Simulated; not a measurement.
# Phonons of TaC (Fm-3m) against volume

Does TaC (Fm-3m) expand much on heating, by its phonons?

Program: an electronic-structure code. Level of theory: DFT PBEsol, scalar-relativistic, plane waves, PAW; PAW set soft_1. Results are calculated unless marked as measured.

The database entry behind the starting cell differs from later determinations by our own check (0.1 to 0.3 % short, probably kX units), so it need not match the best structure at ambient conditions.

## (1) Starting point

The structure is cubic, space group Fm-3m (No. 225). Conventional cell: a = 4.440 Å, b = 4.440 Å, c = 4.440 Å, α = 90.00°, β = 90.00°, γ = 90.00°. Nearest to Ta lie 6 C at 2.22 Å. C has 6 Ta at 2.22 Å nearest. Farther neighbours are not listed.

## (2) The dispersion

The cell comes from relaxations at this level that are not shown. Stability and thermal properties need the whole zone. Linear response on a 4×4×4 q mesh gives force constants as far as a supercell of that size would.

Input file input.yaml:

```yaml
crystal:
  lattice:
    - [0.0, 2.2197613522, 2.2197613522]
    - [2.2197613522, 0.0, 2.2197613522]
    - [2.2197613522, 2.2197613522, 0.0]
  atoms:
    - { symbol: Ta, position: [0.0, 0.0, 0.0] }
    - { symbol: C, position: [0.5, 0.5, 0.5] }
kpoints:
  mp_grid: { grid: [16, 16, 16] }
hamiltonian:
  xc: pbesol
  pseudopotentials: { kind: paw, paw: { folder: soft_1 }, xc_functional: pbe }
scf:
  occupations: { method: methfessel_paxton, width: 0.2 }
output:
  eigenvalues: true
phonons:
  method: dfpt
  qmesh: [4, 4, 4]
  temperatures: { t_max: 1000, t_step: 50 }
  qpath:
    path:
      - [[0.0, 0.0, 0.0], [0.5, 0.0, 0.5], [0.625, 0.25, 0.625]]
      - [[0.375, 0.375, 0.75], [0.0, 0.0, 0.0], [0.5, 0.5, 0.5], [0.5, 0.25, 0.75], [0.5, 0.0, 0.5]]
    npoints: 10
```

Run with:

```
$ dft run input.yaml --threads 4 --pin off --max-ram 10240MiB --backend cpu --events-out ev --progress --plain --runs-dir out
```

Numbers of over 12 decimals in the logs are rounded to 6 here.

The log of the run:

```text
Engine: dft, x86_64-unknown-linux-gnu
Pseudopotentials: kind: paw
Pseudopotential: Ta, paw, valence charge 13, recommended cutoff 420 eV (normal), soft_1/Ta.paw
Pseudopotential: C, paw, valence charge 4, recommended cutoff 420 eV (normal), soft_1/C.paw
Functional definition: PBEsol
  exchange = pbesol_x
  correlation = pbesol_c
Crystal: 2 atoms, lattice volume = 21.875 Å³
Basis set: ecut = 420 eV, 411 PW (Γ), exchange–correlation on 48×48×48 points (8 copies of the dense FFT grid, shifted against one another)
Bands: 13, of which v1, the nominal top of the filled ones, is band 9 counted from 1 (8 counted from 0)
Symmetry: 48 space group operations
k-points: 145 of 4096
Non-local potential: Ta, projectors of the file, l = 0: 3, l = 1: 2, l = 2: 2, l = 3: 1
Non-local potential: C, projectors of the file, l = 0: 2, l = 1: 2, l = 2: 1
PAW form: soft (Blöchl's): semilocal exchange-correlation on the pseudo side does not see the compensation charge
PAW frozen core: Ta, regenerated for the run's functional, and the local potential with it (the file was generated under x = pbe(κ = 0.804, μ = 0.219515), c = pbe(β = 0.066725))
PAW frozen core: C, regenerated for the run's functional, and the local potential with it (the file was generated under x = pbe(κ = 0.804, μ = 0.219515), c = pbe(β = 0.066725))
PAW one-centre angular grid: Ta, 590 points (default); XC on 64 Gauss nodes
PAW one-centre angular grid: C, 110 points (default); XC on 64 Gauss nodes
Initial density: superposition of atomic densities (chi_scale 0.1, normalization cell, long waves kept (reshape's long-wave potential 0.00 eV rms))
Initial wavefunctions: pseudopotential atomic-orbital guess
Functional: x = pbesol(κ = 0.804, μ = 0.123457), c = pbesol(β = 0.046)
SCF iter   1: F=—  HF=-10056.306536 eV  |F-HF|=—  |Δ(HF+E_count)|=         —  Δρ=1.03e-1  dr2=3.29e0  ethr=3.10e-3  ⟨swp⟩=5.0  Hψ=20412  notcnv=0
automatic band count: the SCF goes on with 17 bands, as 13 were too few: they end inside the smearing window of the response
preconditioner: auto → none  [metal: Δε(μ)=0.030 eV  Ē_g=15.331 eV  σ=0.200 eV  W_gap=0.13  n_scr=8 (ndim 8)  ℏωp=23.8 eV  f_vac=0.000  D(μ)=0.67/eV (n_scr^D=0)  sad-step TF]
SCF iter   2: F=—  HF=-10055.952415 eV  |F-HF|=—  |Δ(HF+E_count)|=   3.54e-1  S|Δr|=    0.00e0  Δρ=7.78e-2  dr2=1.88e0  ethr=3.10e-3  ⟨swp⟩=1.3  Hψ=3669  notcnv=0  defer=52
SCF iter   3: F=—  HF=-10055.494525 eV  |F-HF|=—  |Δ(HF+E_count)|=   4.58e-1  S|Δr|=    0.00e0  Δρ=2.02e-2  dr2=1.23e-1  ethr=3.10e-3  ⟨swp⟩=2.0  Hψ=3411  notcnv=0  defer=52
SCF iter   4: F=—  HF=-10055.462610 eV  |F-HF|=—  |Δ(HF+E_count)|=   3.19e-2  S|Δr|=    0.00e0  Δρ=7.70e-4  dr2=8.46e-5  ethr=7.22e-4  ⟨swp⟩=1.1  Hψ=3554  notcnv=0  defer=371
SCF iter   5: F=—  HF=-10055.462642 eV  |F-HF|=—  |Δ(HF+E_count)|=   3.12e-5  S|Δr|=    0.00e0  Δρ=9.65e-5  dr2=7.32e-7  ethr=4.98e-7  ⟨swp⟩=2.1  Hψ=2917  notcnv=0  defer=375
SCF iter   6: F=—  HF=-10055.462641 eV  |F-HF|=—  |Δ(HF+E_count)|=   7.24e-7  S|Δr|=    0.00e0  Δρ=1.37e-5  dr2=2.36e-8  ethr=4.30e-9  ⟨swp⟩=2.3  Hψ=3133  notcnv=0  defer=395
SCF iter   7: F=—  HF=-10055.462641 eV  |F-HF|=—  |Δ(HF+E_count)|=   1.55e-9  S|Δr|=    0.00e0  Δρ=2.51e-6  dr2=1.08e-9  ethr=1.39e-10  ⟨swp⟩=2.5  Hψ=3149  notcnv=0  defer=395
SCF iter   8: F=-10055.462641 eV  HF=-10055.462641 eV  |F-HF|=1.82e-12  |Δ(HF+E_count)|=  1.04e-10  S|Δr|=    0.00e0  Δρ=2.45e-7  dr2=7.71e-12  ethr=1.00e-12  ⟨swp⟩=9.4  Hψ=13094  notcnv=0
SCF 1 converged in 8 iterations: F = -10055.462641 eV  dr2 = 7.71e-12
  greatest PAW one-centre occupation: 0.999 electrons in one spin orbital (limit 2), on the Ta atom at site 0 (counted from 0), in its partial waves of l = 0
phonons: the bands overlap, so this run is a metal and interpolates without the dipole-dipole term. If the crystal is really an insulator or semiconductor, its LO-TO splitting is missing
NSCF: frozen V_eff on 145 k-points
NSCF: frozen V_eff on 349 k-points
DFPT response loops at q = (0, 0, 0) (fractional): preconditioner auto → Kerker (q_TF=auto, 2.616 Å⁻¹) (partly filled bands, converged f_vac=0.000); β = 1.00, the filter's whole step (`scf.mixing.beta` (0.50) is not read by the response loops under this deck's `scf.mixing.preconditioner`; to damp them name `kerker` or `kerker_dos`, under which they read `scf.mixing.beta`, and type it under 1.00, their step now; both keys bind the ground state too); Broyden in place of MSR1
NSCF: frozen V_eff on 4352 k-points
DFPT response loops at q = (0, 0, 0.25) (fractional): mixed as the last ones told, above
NSCF: frozen V_eff on 2196 k-points
DFPT response loops at q = (0, 0, -0.5) (fractional): mixed as the last ones told, above
NSCF: frozen V_eff on 2320 k-points
DFPT response loops at q = (0, 0.25, 0.25) (fractional): mixed as the last ones told, above
NSCF: frozen V_eff on 8192 k-points
DFPT response loops at q = (0, 0.25, -0.5) (fractional): mixed as the last ones told, above
NSCF: frozen V_eff on 4352 k-points
DFPT response loops at q = (0, 0.25, -0.25) (fractional): mixed as the last ones told, above
NSCF: frozen V_eff on 1242 k-points
DFPT response loops at q = (0, -0.5, -0.5) (fractional): mixed as the last ones told, above
NSCF: frozen V_eff on 2320 k-points
DFPT response loops at q = (0.25, -0.5, -0.25) (fractional): mixed as the last ones told, above
SCF converged after 8 iterations
Stability not checked: this state was not tested for a lower state beside it, because cold or Methfessel-Paxton smearing, or corrected tetrahedra, fill the levels in a way that the test cannot read (fill_not_monotonic; see scf.lower_state_search)
Free energy (F): -10055.462641 eV
Harris-Foulkes:  -10055.462641 eV  (|F-HF|=1.82e-12)
Internal energy: -10055.465644 eV  (E = F + TS)
E sigma→0 (E₀):  -10055.463392 eV
Entropy (-TS):   0.003003 eV (1.502 meV/atom)
Fermi energy:    19.955784 eV
--- Per-component energies (eV) ---
  E_band       = -64.250827
  E_kinetic    = 480.744483
  E_local      = -541.284630  (includes V_loc(G=0)·N_el)
  E_nonlocal   = 15.019073
  E_hartree    = 193.689150
  E_xc         = -367.064325
  E_vxc        = -293.309431  (∫ρ·V_xc dr)
  E_paw        = -8277.434484  (= ΣΔE_a)
  E_vpaw       = -112.798720  (= ΣTr[D̂ρ^β])
  E_aug_tail   = 0.000120  (compensation charges beyond the density's cutoff)
  E_ewald      = -1559.369844
  E_core_change = 0.234813  (= ΣΔE_core)
  E_smearing   = 0.003003  (= −TS)
  E_closure    = 0.000000  (closes the sum)
  Σ components = -10055.462641   (vs F -10055.462641, Δ=0.00e0)
--- Band table (eV; the first three rows and the last of 145) ---
  k-point 0: bands = [... 5 lower, 18.6174, 18.6174, 18.6174, 19.5125, 19.5125, 19.5125, 20.6527, 20.6527, ... 4 higher]
  k-point 1: bands = [... 5 lower, 18.0206, 18.3709, 18.3709, 19.1317, 19.1317, 19.8725, 21.5025, 21.5025, ... 4 higher]
  k-point 2: bands = [... 5 lower, 16.9868, 17.5007, 17.5007, 19.2968, 19.2968, 20.2902, 22.8648, 22.8648, ... 4 higher]
  k-point 144: bands = [... 5 lower, 14.6482, 14.9674, 14.9674, 21.6224, 21.6224, 24.1827, 25.0306, 26.5321, ... 4 higher]
--- Phonons (Γ-DFPT): 2 representative perturbations + reference (Σ response iterations 6) ---
  ASR residual: 1.789e-4 → 0.000e0 eV/Å²; symmetrization residual: 4.110e-7 eV/Å²
  ASR residual per site (eV/Å²): 5.77e-5 1.79e-4
  Γ frequencies (cm⁻¹): 0.00 0.00 0.00 564.93 564.93 564.93
--- Phonons (arbitrary-q DFPT): 8 irreducible q on the 4×4×4 mesh ---
  q = [0.0000, 0.0000, 0.0000] (star 1, of the zone-centre solve; hermiticity 6.22e-8, symmetrization 3.12e-14): -0.00 -0.00 0.00 564.93 564.93 564.93
  q = [0.0000, 0.0000, 0.2500] (star 8, 2 solved perturbations on 2176 of 4096 k-point pairs; hermiticity 1.81e-7, symmetrization 4.10e-14): 108.52 108.52 167.89 601.32 601.32 649.59
  q = [0.0000, 0.0000, -0.5000] (star 4, 2 solved perturbations on 1098 of 4096 k-point pairs; hermiticity 2.68e-14, symmetrization 3.95e-14): 98.83 98.83 153.14 636.97 636.97 696.56
  q = [0.0000, 0.2500, 0.2500] (star 6, 4 solved perturbations in 3616 linear systems a pass and spin channel, the states on 1160 of 4096 k-point pairs; hermiticity 8.52e-8, symmetrization 2.06e-14): 117.81 117.81 154.72 578.07 578.07 667.45
  q = [0.0000, 0.2500, -0.5000] (star 24, 4 solved perturbations in 12544 linear systems a pass and spin channel, the states on 4096 of 4096 k-point pairs; hermiticity 1.58e-7, symmetrization 3.24e-14): 138.86 146.36 174.02 621.60 624.48 644.85
  q = [0.0000, 0.2500, -0.2500] (star 12, 4 solved perturbations in 6672 linear systems a pass and spin channel, the states on 2176 of 4096 k-point pairs; hermiticity 1.53e-7, symmetrization 2.36e-14): 106.00 148.47 151.16 582.15 632.17 675.66
  q = [0.0000, -0.5000, -0.5000] (star 3, 4 solved perturbations in 1940 linear systems a pass and spin channel, the states on 621 of 4096 k-point pairs; hermiticity 2.81e-7, symmetrization 1.73e-14): 153.83 153.83 177.64 600.87 600.87 636.08
  q = [0.2500, -0.5000, -0.2500] (star 6, 4 solved perturbations in 3498 linear systems a pass and spin channel, the states on 1160 of 4096 k-point pairs; hermiticity 1.76e-7, symmetrization 4.31e-14): 141.10 167.36 167.36 605.76 605.76 641.38
  sum rule: each row above includes the acoustic sum rule's correction from the zone centre's row sums; it moved no ω² by more than (2.01 cm⁻¹)²
  mesh force constants: q→R imaginary residual 3.53e-18; ASR residual 1.789e-4 → 0.000e0 eV/Å²; symmetrization residual 1.421e-14 eV/Å²
  interpolated dispersion: 62 rows × 6 modes
  density of states and harmonic sums: on the 24×24×24 q-mesh, interpolated from the force constants of a 4×4×4 supercell (no non-analytic term)
  largest difference from the sums on the solved wave vectors: F 1.00e-2 eV, S 1.41e-5 and C_V 4.02e-6 eV/K
  zero-point energy: 0.142594 eV/cell   skipped modes (ω ≤ 0): 3   left out of the sums: 3.62e-5 of the cell's modes: C_V's classical limit lies that fraction below 3 k_B per atom; for a crystal, a wire or a layer, F and S can be off by more, and a phonons.interpolated_qmesh denser along its periods is the remedy for the sampling
```

It took 4.1 min on 4 threads of Intel Xeon Platinum 8375C at 2.90GHz (Ice Lake), shared host; peak memory 3.5 GiB; 15 min of CPU time.

Numbers from this step:

* volume per atom: 10.94 Å³
* gap on the k-mesh: 0 eV
* sum-rule residual before enforcement: 1.79e-4 eV/Å²
* lowest frequency on the path: 0 cm⁻¹
* point group: m-3m
* highest frequency on the path or at a solved wavevector: 696.6 cm⁻¹
* mean frequency: 383.4 cm⁻¹
* Debye temperature (second moment): 843 K
* logarithmic mean frequency: 294.7 cm⁻¹
* highest optical mode at the zone centre (no LO-TO term): 564.9 cm⁻¹
* lowest optical zone-centre mode: 564.9 cm⁻¹
* lowest mode on the q mesh (acoustic modes at Γ apart): 98.83 cm⁻¹
* zero-point energy per atom: 71.3 meV
* heat capacity at 300 K: 18.19 J/(mol atoms K)
* vibrational entropy at 300 K: 20.39 J/(mol atoms K)
* edges of the widest gap between branches, on path and mesh: 177.6, 564.9 cm⁻¹

Frequencies (cm⁻¹) solved at each irreducible wavevector; negative means imaginary. Frequencies by wavevector, by row:

```tsv
q in reciprocal lattice units	star	mode 1	mode 2	mode 3	mode 4	mode 5	mode 6
0 0 0	1	0	0	0	564.9	564.9	564.9
0 0 0.25	8	108.5	108.5	167.9	601.3	601.3	649.6
0 0 -0.5	4	98.8	98.8	153.1	637	637	696.6
0 0.25 0.25	6	117.8	117.8	154.7	578.1	578.1	667.5
0 0.25 -0.5	24	138.9	146.4	174	621.6	624.5	644.9
0 0.25 -0.25	12	106	148.5	151.2	582.1	632.2	675.7
0 -0.5 -0.5	3	153.8	153.8	177.6	600.9	600.9	636.1
0.25 -0.5 -0.25	6	141.1	167.4	167.4	605.8	605.8	641.4
```

Symmetry leaves 8 wavevectors to solve. The lowest mode among them, the acoustic zeros apart, lies at q = (0, 0, -0.5) and is real, 98.8 cm⁻¹.

## (3) Relaxing at another volume, volume ratio 0.97

The volume is scaled by 0.97 and held; symmetry leaves nothing to relax, so this is a single point. The modes can then be followed against volume.

input.yaml, the sections that differ from step 2:

```yaml
crystal:
  lattice:
    - [0.0, 2.1973379873, 2.1973379873]
    - [2.1973379873, 0.0, 2.1973379873]
    - [2.1973379873, 2.1973379873, 0.0]
  atoms:
    - { symbol: Ta, position: [0.0, 0.0, 0.0] }
    - { symbol: C, position: [0.5, 0.5, 0.5] }
output:
  forces: true
  stress: true
  eigenvalues: true
  write_density: true
  write_potential: true
  elf: true
  volumetric_format: npy
# kpoints, hamiltonian, scf: as in step 2
# phonons: removed
```

The log of the run:

```text
[...]
Crystal: 2 atoms, lattice volume = 21.219 Å³
Basis set: ecut = 420 eV, 411 PW (Γ), exchange–correlation on 48×48×48 points (8 copies of the dense FFT grid, shifted against one another)
Bands: 13, of which v1, the nominal top of the filled ones, is band 9 counted from 1 (8 counted from 0)
Symmetry: 48 space group operations
[...]
k-points: 145 of 4096
[...]
--- Band table (eV; the first three rows and the last of 145) ---
  k-point 0: bands = [... 5 lower, 19.2284, 19.2284, 19.2284, 20.1628, 20.1628, 20.1628, 21.3574, 21.3574]
  k-point 1: bands = [... 5 lower, 18.6219, 18.9820, 18.9820, 19.7675, 19.7675, 20.5342, 22.2305, 22.2305]
  k-point 2: bands = [... 5 lower, 17.5716, 18.0913, 18.0913, 19.9351, 19.9351, 20.9701, 23.6370, 23.6370]
  k-point 144: bands = [... 5 lower, 15.1847, 15.5536, 15.5536, 22.3493, 22.3493, 25.0529, 25.9576, 27.5506]
[key lines of the parts left out:]
SCF converged after 7 iterations
Free energy (F): -10055.440306 eV
Fermi energy:    20.618293 eV
P = ⅓ Tr σ = 11.1997 GPa (111.997 kbar)
```

The job ended after 1.4 s (4 threads; peak memory 0.57 GiB; 4.4 s of CPU time).

This step gave:

- pressure: 11.20 GPa
- volume per atom: 10.61 Å³

Electrostatic potential energy in the ac plane of the conventional cell at fractional y = 0.000, with atoms of Ta and C within 0.2 Å of it. With pseudopotentials it is smooth inside the atoms' cores, unlike the true potential.

Values in eV, 14 rows by 14 columns, each cell a mean:
```
-45 -36 -15   7  13  -3 -31 -38 -19   8  12  -2 -26 -42
-29 -20  -2  12  17  12  -3  -8   4  16  16   7 -11 -26
 -4   2  11  17  18  17  13  12  15  18  18  14   7  -2
 11  14  17  18  17  12   7   5   9  14  18  18  16  12
  5  12  17  17  11  -2 -15 -18 -10   4  14  18  16   8
-26  -9  12  14   2 -20 -36 -40 -30 -10   9  15   4 -19
-45 -26   5  11  -4 -29 -45 -46 -40 -18   5  12  -8 -38
-38 -19   8  12  -2 -26 -42 -45 -36 -15   7  13  -3 -31
 -8   4  16  16   7 -11 -26 -29 -20  -2  12  17  12  -3
 12  15  18  18  14   7  -2  -4   2  11  17  18  17  13
  5   9  14  18  18  16  12  11  14  17  18  17  12   7
-18 -10   4  14  18  16   8   5  12  17  17  11  -2 -15
-40 -30 -10   9  15   4 -19 -26  -9  12  14   2 -20 -36
-46 -40 -18   5  12  -8 -38 -45 -26   5  11  -4 -29 -45
```
Columns run along a (4.4 Å; values clipped at the 3rd and 97th percentile), rows up along c (4.4 Å), edges of the conventional cell, whose origin can differ from the input's. Atoms in or near the plane, at fractional coordinates: Ta at (0.00, 0.00), Ta at (0.50, 0.50), C at (0.50, 0.00), C at (0.00, 0.50).

ELF in the ac plane of the conventional cell at fractional y = 0.000, with atoms of Ta and C within 0.2 Å of it. It is the smooth field of the valence electrons, not physical close to the nuclei.

Values, 14 rows by 14 columns, each cell a mean:
```
0.40 0.67 0.59 0.30 0.56 0.71 0.40 0.28 0.59 0.71 0.39 0.39 0.69 0.51
0.70 0.66 0.38 0.25 0.53 0.73 0.71 0.68 0.74 0.67 0.37 0.26 0.54 0.69
0.42 0.32 0.21 0.24 0.41 0.53 0.56 0.57 0.55 0.48 0.32 0.20 0.26 0.39
0.40 0.39 0.36 0.30 0.24 0.25 0.30 0.33 0.28 0.24 0.25 0.32 0.37 0.39
0.70 0.70 0.61 0.36 0.21 0.38 0.59 0.62 0.51 0.29 0.24 0.48 0.67 0.71
0.49 0.67 0.70 0.39 0.32 0.66 0.67 0.59 0.69 0.51 0.28 0.55 0.74 0.59
0.10 0.49 0.70 0.40 0.42 0.70 0.40 0.17 0.59 0.62 0.33 0.57 0.68 0.28
0.28 0.59 0.71 0.39 0.39 0.69 0.51 0.40 0.67 0.59 0.30 0.56 0.71 0.40
0.68 0.74 0.67 0.37 0.26 0.54 0.69 0.70 0.66 0.38 0.25 0.53 0.73 0.71
0.57 0.55 0.48 0.32 0.20 0.26 0.39 0.42 0.32 0.21 0.24 0.41 0.53 0.56
0.33 0.28 0.24 0.25 0.32 0.37 0.39 0.40 0.39 0.36 0.30 0.24 0.25 0.30
0.62 0.51 0.29 0.24 0.48 0.67 0.71 0.70 0.70 0.61 0.36 0.21 0.38 0.59
0.59 0.69 0.51 0.28 0.55 0.74 0.59 0.49 0.67 0.70 0.39 0.32 0.66 0.67
0.17 0.59 0.62 0.33 0.57 0.68 0.28 0.10 0.49 0.70 0.40 0.42 0.70 0.40
```
Columns run along a (4.4 Å), rows up along c (4.4 Å), edges of the conventional cell, whose origin can differ from the input's. Atoms in or near the plane, at fractional coordinates: Ta at (0.00, 0.00), Ta at (0.50, 0.50), C at (0.50, 0.00), C at (0.00, 0.50).

Valence density in the ac plane of the conventional cell at fractional y = 0.000, with atoms of Ta and C within 0.2 Å of it. It is the smooth field of the valence electrons, not physical close to the nuclei.

Ten even steps from '0' (0.3 e/Å³) to '9' (4.6 e/Å³), each cell a mean:
```
99400233210169
75100122100036
21000001000001
00000001000000
11000145300001
32101599830012
33102797951123
32101699940023
21000367510012
10000012100000
10000000000000
53000011100014
98300123210159
79511233310279
```
Columns run along a (4.4 Å), rows up along c (4.4 Å), edges of the conventional cell, whose origin can differ from the input's. Atoms in or near the plane, at fractional coordinates: Ta at (0.00, 0.00), Ta at (0.50, 0.50), C at (0.50, 0.00), C at (0.00, 0.50).

(Part 1 of 2 ends here.)

[Logs are printed without paths, hosts, clocks, repeated set-up lines and the standing remarks that a program may print on its own settings, such as how far it seeks lower states.]

[Hosts, paths, dates, database ids (printed as entryN), source tags and the programs' standing remarks are cut or masked in the printed files.]
